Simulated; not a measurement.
# AlGaN2 (P3m1) as a reference phase

Wanted: AlGaN2 (P3m1) at rest, in the settings of the defect cells.

Main program and level: unnamed code; plane-wave PAW DFT, r2SCAN; relaxation of a reference phase for chemical potentials; PAW set soft_1.

### 1. The structure

The structure is trigonal, space group P3m1 (No. 156). Conventional cell: a = 3.145 Å, b = 3.145 Å, c = 5.097 Å, α = 90.00°, β = 90.00°, γ = 120.00°. Nearest to Al lie 4 N at 1.89 to 1.90 Å. Nearest to Ga lie 4 N at 1.93 to 1.96 Å. Nearest to N lie 3 Al at 1.90 Å and 1 Ga at 1.96 Å. N has 1 Al at 1.89 Å and 3 Ga at 1.93 Å nearest. Farther neighbours and most contacts between anions are not listed.

### 2. Reference phase

Cell and atoms are relaxed together, until forces and stress fall under their thresholds.

r2scan/input.yaml

```yaml
crystal:
  lattice:
    - [3.1452826, 0.0, 0.0]
    - [-1.5726413, 2.7238947, 0.0]
    - [0.0, 0.0, 5.0968937]
  atoms:
    - { symbol: Al, position: [0.0, 0.0, 0.99926377] }
    - { symbol: Ga, position: [0.66666667, 0.33333333, 0.49717421] }
    - { symbol: "N", position: [0.66666667, 0.33333333, 0.11180364] }
    - { symbol: "N", position: [0.0, 0.0, 0.62815839] }
basis:
  ecutwfc: 500
  xc_grid: 2
hamiltonian:
  xc: r2scan
  pseudopotentials: { kind: paw, paw: { folder: soft_1 } }
kpoints:
  mp_grid: { grid: [10, 10, 5] }
scf:
  occupations: { method: fermi_dirac, width: 0.01 }
  max_iter: 150
output:
  forces: true
  stress: true
relax:
  f_tol: 0.01
  max_steps: 60
  cell: {}
checkpoint:
  write: "../r2scan.run"
  compress: false
  write_wavefunctions: false
  write_every: 100000
```

Run with:

```bash
$ dft run input.yaml --threads 4 --pin off --max-ram 6594MiB --backend cpu --events-out ev --progress --plain --runs-dir out
```

Numbers of over 12 decimals in the logs are rounded to 6 here.

Output:

```text
[... repeated set-up lines and file paths are left out, and long positions are rounded to six places ...]
Engine: dft, aarch64-unknown-linux-gnu
Pseudopotentials: kind: paw
Pseudopotential: Al, paw, valence charge 3, recommended cutoff 500 eV (meta_gga), soft_1/Al.paw
Pseudopotential: Ga, paw, valence charge 13, recommended cutoff 500 eV (meta_gga), soft_1/Ga.paw
Pseudopotential: N, paw, valence charge 5, recommended cutoff 500 eV (meta_gga), soft_1/N.paw
Functional definition: r2SCAN
  parameter k0 = 0.174
  parameter k1 = 0.065
  parameter a1 = 4.9479
  exchange = r2scan_x(k0 = k0, k1 = k1, a1 = a1)
  correlation = r2scan_c
Crystal: 4 atoms, lattice volume = 43.667 Å³
Basis set: ecut = 500 eV, 1099 PW (Γ), exchange–correlation on 48×48×80 points (8 copies of the dense FFT grid, shifted against one another)
Bands: 17, of which v1, the nominal top of the filled ones, is band 13 counted from 1 (12 counted from 0)
Symmetry: 6 space group operations
Space group: P3m1 (ITA 156), of the structure as read, at distance tolerance 3.5e-5 Å
k-points: 58 of 500 (time reversal used)
Non-local potential: Al, projectors of the file, l = 0: 2, l = 1: 2, l = 2: 1
Non-local potential: Ga, projectors of the file, l = 0: 2, l = 1: 2, l = 2: 3, l = 3: 1
Non-local potential: N, projectors of the file, l = 0: 2, l = 1: 2, l = 2: 1
PAW form: soft (Blöchl's): semilocal exchange-correlation on the pseudo side does not see the compensation charge
PAW frozen core: Al, regenerated for the run's functional (the file was generated under x = pbe(κ = 0.804, μ = 0.219515), c = pbe(β = 0.066725))
PAW frozen core: Ga, regenerated for the run's functional (the file was generated under x = pbe(κ = 0.804, μ = 0.219515), c = pbe(β = 0.066725))
PAW frozen core: N, regenerated for the run's functional (the file was generated under x = pbe(κ = 0.804, μ = 0.219515), c = pbe(β = 0.066725))
PAW one-centre angular grid: Al, 302 points (default); XC on 160 Gauss nodes
PAW one-centre angular grid: Ga, 590 points (default); XC on 160 Gauss nodes
PAW one-centre angular grid: N, 302 points (default); XC on 160 Gauss nodes
Initial density: superposition of atomic densities (chi_scale 0.1, normalization cell, long waves kept (reshape's long-wave potential 0.13 eV rms))
Initial wavefunctions: pseudopotential atomic-orbital guess
Functional: x = r2scan, c = r2scan; τ floored in thin density (d = 2e-4 eV/Å³)
SCF iter   1: F=—  HF=-5106.297015 eV  |F-HF|=—  |Δ(HF+E_count)|=         —  Δρ=1.28e-1  dr2=6.75e0  dr2_τ=7.72e-1  ethr=3.10e-3  ⟨swp⟩=5.6  Hψ=4902  notcnv=0
preconditioner: auto → none  [insulator: Δε(μ)=4.057 eV  Ē_g=17.498 eV  σ=0.010 eV  W_gap=1.00  n_scr=10 (ndim 8)  ℏωp=28.7 eV  f_vac=0.000  D(μ)=0.00/eV (n_scr^D=0)  ε∞_Penn≈3.7]
SCF iter   2: F=—  HF=-5104.909770 eV  |F-HF|=—  |Δ(HF+E_count)|=    1.39e0  Δρ=5.88e-2  dr2=7.35e-1  dr2_τ=2.62e-1  ethr=3.10e-3  ⟨swp⟩=3.0  Hψ=2661  notcnv=0
SCF iter   3: F=—  HF=-5104.851880 eV  |F-HF|=—  |Δ(HF+E_count)|=   5.79e-2  Δρ=2.24e-2  dr2=1.19e-1  dr2_τ=8.57e-3  ethr=2.83e-3  ⟨swp⟩=2.1  Hψ=1648  notcnv=0
SCF iter   4: F=—  HF=-5104.854225 eV  |F-HF|=—  |Δ(HF+E_count)|=   2.34e-3  Δρ=9.37e-3  dr2=2.65e-2  dr2_τ=6.19e-4  ethr=4.57e-4  ⟨swp⟩=2.0  Hψ=2203  notcnv=0
SCF iter   5: F=—  HF=-5104.844678 eV  |F-HF|=—  |Δ(HF+E_count)|=   9.55e-3  Δρ=1.40e-3  dr2=5.35e-4  dr2_τ=3.76e-5  ethr=1.02e-4  ⟨swp⟩=2.2  Hψ=1895  notcnv=0
SCF iter   6: F=—  HF=-5104.844618 eV  |F-HF|=—  |Δ(HF+E_count)|=   5.94e-5  Δρ=2.84e-4  dr2=4.09e-5  dr2_τ=1.51e-6  ethr=2.06e-6  ⟨swp⟩=2.0  Hψ=1907  notcnv=0
SCF iter   7: F=—  HF=-5104.844622 eV  |F-HF|=—  |Δ(HF+E_count)|=   3.83e-6  Δρ=1.25e-4  dr2=7.31e-6  dr2_τ=1.99e-7  ethr=1.57e-7  ⟨swp⟩=2.0  Hψ=1324  notcnv=0
SCF iter   8: F=—  HF=-5104.844622 eV  |F-HF|=—  |Δ(HF+E_count)|=   5.26e-7  Δρ=2.49e-5  dr2=2.76e-7  dr2_τ=3.25e-8  ethr=2.81e-8  ⟨swp⟩=2.0  Hψ=1450  notcnv=0
SCF iter   9: F=-5104.844622 eV  HF=-5104.844622 eV  |F-HF|=6.40e-9  |Δ(HF+E_count)|=   4.41e-8  Δρ=9.79e-6  dr2=2.40e-8  dr2_τ=2.76e-9  ethr=3.85e-10  ⟨swp⟩=4.0  Hψ=3288  notcnv=0
SCF 1 converged in 9 iterations: F = -5104.844622 eV  dr2 = 2.40e-8
  greatest PAW one-centre occupation: 0.994 electrons in one spin orbital (limit 2), on the Ga atom at site 1 (counted from 0), in its partial waves of l = 2
relax step   1: F+E_penalty+E_count = -5104.84462166 eV  Δ(F+E_penalty+E_count) = +0.000e0 eV  max|allowed force component| = 8.095e-2 eV/Å  Δτ_max = 0.0000 Å  P = -0.407 GPa  Ω = 43.667 Å³  (9 SCF iters, dr2 threshold 1.00e-7 eV, accepted)
[... the SCF cycles and remarks between the steps are left out from here to the last step ...]
relax step   2: F+E_penalty+E_count = -5104.84488832 eV  Δ(F+E_penalty+E_count) = -2.667e-4 eV  max|allowed force component| = 3.299e-2 eV/Å  Δτ_max = 0.0018 Å  P = -0.163 GPa  Ω = 43.616 Å³  energy of the carried Pulay correction = +2.404e-5 eV  (4 SCF iters, dr2 threshold 4.00e-7 eV, accepted)
relax step   3: F+E_penalty+E_count = -5104.84494829 eV  Δ(F+E_penalty+E_count) = -5.997e-5 eV  max|allowed force component| = 7.197e-3 eV/Å  Δτ_max = 0.0010 Å  P = +0.003 GPa  Ω = 43.580 Å³  energy of the carried Pulay correction = +4.057e-5 eV  (5 SCF iters, dr2 threshold 9.61e-8 eV, accepted)
Initial wavefunctions: pseudopotential atomic-orbital guess (no wavefunctions were taken with the density)
iter 1 solved again at ethr=3.83e-8 eV; its pass at ethr=3.10e-3 eV (dr2=9.96e-6 eV) is discarded
SCF iter   1: F=—  HF=-5104.844920 eV  |F-HF|=—  |Δ(HF+E_count)|=         —  Δρ=4.70e-6  dr2=3.47e-9  dr2_τ=1.81e-9  ethr=3.83e-8  ⟨swp⟩=3.0  Hψ=8084  notcnv=0
SCF iter   2: F=—  HF=-5104.844920 eV  |F-HF|=—  |Δ(HF+E_count)|=   7.74e-8  Δρ=2.28e-6  dr2=7.86e-10  dr2_τ=1.25e-10  ethr=1.34e-11  ⟨swp⟩=2.4  Hψ=1728  notcnv=0
SCF iter   3: F=—  HF=-5104.844920 eV  |F-HF|=—  |Δ(HF+E_count)|=  5.68e-10  Δρ=1.18e-6  dr2=3.97e-10  dr2_τ=7.44e-11  ethr=3.02e-12  ⟨swp⟩=2.0  Hψ=1712  notcnv=0
SCF iter   4: F=-5104.844920 eV  HF=-5104.844920 eV  |F-HF|=2.09e-11  |Δ(HF+E_count)|=  2.55e-11  Δρ=2.31e-7  dr2=2.64e-11  dr2_τ=4.01e-12  ethr=1.00e-12  ⟨swp⟩=3.0  Hψ=3957  notcnv=0
SCF 4 converged in 4 iterations: F = -5104.844920 eV  dr2 = 2.64e-11
relax step   4: F+E_penalty+E_count = -5104.84492010 eV  Δ(F+E_penalty+E_count) = +2.818e-5 eV  max|allowed force component| = 7.210e-3 eV/Å  Δτ_max = 0.0000 Å  P = +0.003 GPa  Ω = 43.580 Å³  stress off target by 4.13e-2 GPa  SCF on the basis re-selected at this cell (its energy is not comparable with the rows above)  (4 SCF iters)
basis re-selected at this cell: Δ(F+E_penalty+E_count) = +2.818e-5 eV, ΔP = -0.000 GPa vs the last step (what re-selecting the basis moved, of the pressure what is left beyond the Pulay correction that the steps carried, after the strain that the cell walked [...]
SCF converged after 4 iterations
Free energy (F): -5104.844920 eV
Harris-Foulkes:  -5104.844920 eV  (|F-HF|=2.09e-11)
Internal energy: -5104.844920 eV  (E = F + TS)
E sigma→0 (E₀):  -5104.844920 eV
Fermi energy:    10.005786 eV
--- Per-component energies (eV) ---
  E_band       = -11.501994
  E_kinetic    = 398.315829
  E_local      = -2012.743494  (includes V_loc(G=0)·N_el)
  E_nonlocal   = -9.426901
  E_hartree    = 1166.744103
  E_xc         = -212.177068
  E_vxc        = -257.954040  (∫ρ·V_xc dr)
  E_paw        = -2746.595387  (= ΣΔE_a)
  E_vpaw       = -477.103453  (= ΣTr[D̂ρ^β])
  E_aug_tail   = 0.000022  (compensation charges beyond the density's cutoff)
  E_vtau       = 13.921785  (kinetic-family band-sum trace: ∫τ·v_τ [+ j·A + Jᵃ·Aᵃ] dr)
  E_ewald      = -1688.189720
  E_core_change = -0.772303  (= ΣΔE_core)
  E_smearing   = -0.000000  (= −TS)
  E_closure    = 0.000000  (closes the sum)
  Σ components = -5104.844920   (vs F -5104.844920, Δ=0.00e0)
--- Forces (eV/Å), atoms counted from 1 ---
  atom   1  Al    -0.00000000    -0.00000000     0.00668654
  atom   2  Ga    -0.00000000    -0.00000000     0.00285582
  atom   3  N      0.00000000     0.00000000    -0.00556145
  atom   4  N     -0.00000000    -0.00000000    -0.00607472
  max |Σ_I F_I| component: 2.09e-3 eV/Å
--- Stress (GPa, compression-positive) ---
       -0.016739       0.000000      -0.000000
        0.000000      -0.016739       0.000000
       -0.000000       0.000000       0.041304
  P = ⅓ Tr σ = 0.0026 GPa (0.026 kbar)
--- Relaxed structure (3 steps of the walk, 3 accepted, 1 SCFs on fresh bases) ---
  F+E_penalty+E_count = -5104.84492010 eV   max|allowed force component| = 7.210e-3 eV/Å   (the final SCF, on the basis selected at the relaxed cell)
  cell:  # Å, volume = 43.5805 Å³
    - [3.143401, 0, 0]
    - [-1.571700, 2.722265, -1.401095538759228e-19]
    - [0, -2.621700138237438e-19, 5.092859]
  atoms:
    - { symbol: Al, position: [-9.251645720908113e-18, -1.8503291235021073e-17, 0.999270] }
    - { symbol: Ga, position: [0.666667, 0.333333, 0.497319] }
    - { symbol: N, position: [0.666667, 0.333333, 0.112210] }
    - { symbol: N, position: [-9.271149970867532e-18, -1.8542299734939914e-17, 0.627601] }
```

Wall time 8.4 s (4 threads of Arm Neoverse V1, shared host); peak memory 0.43 GiB; 30 s of CPU time.

Little changed from the start: no atom moved by 0.005 Å and no cell edge by 0.1 %.

Numbers from this step:

```yaml
energy_per_atom_on_the_program_s_zero: -1276.2112 eV
```

### 3. Summary of results

```
formation energy from Al (fcc), Ga (alpha-Ga (Cmce)) and N (N2 molecule) : -1.132 eV/atom
volume per atom, start and end                                           : 10.92 and 10.90 Å³
cell vectors at the end, lengths                                         : 3.143, 3.143, 5.093 Å
```

What this shows: The energy per atom is on the program's own zero and has a meaning only in differences between runs alike.

[Logs are printed without paths, hosts, clocks, repeated set-up lines and the standing remarks that a program may print on its own settings, such as how far it seeks lower states.]

[Elemental Th, Pa, Ac and Ra were run at their measured lattice, without relaxation.]

[Hosts, paths, dates, database ids (printed as entryN), source tags and the programs' standing remarks are cut or masked in the printed files.]
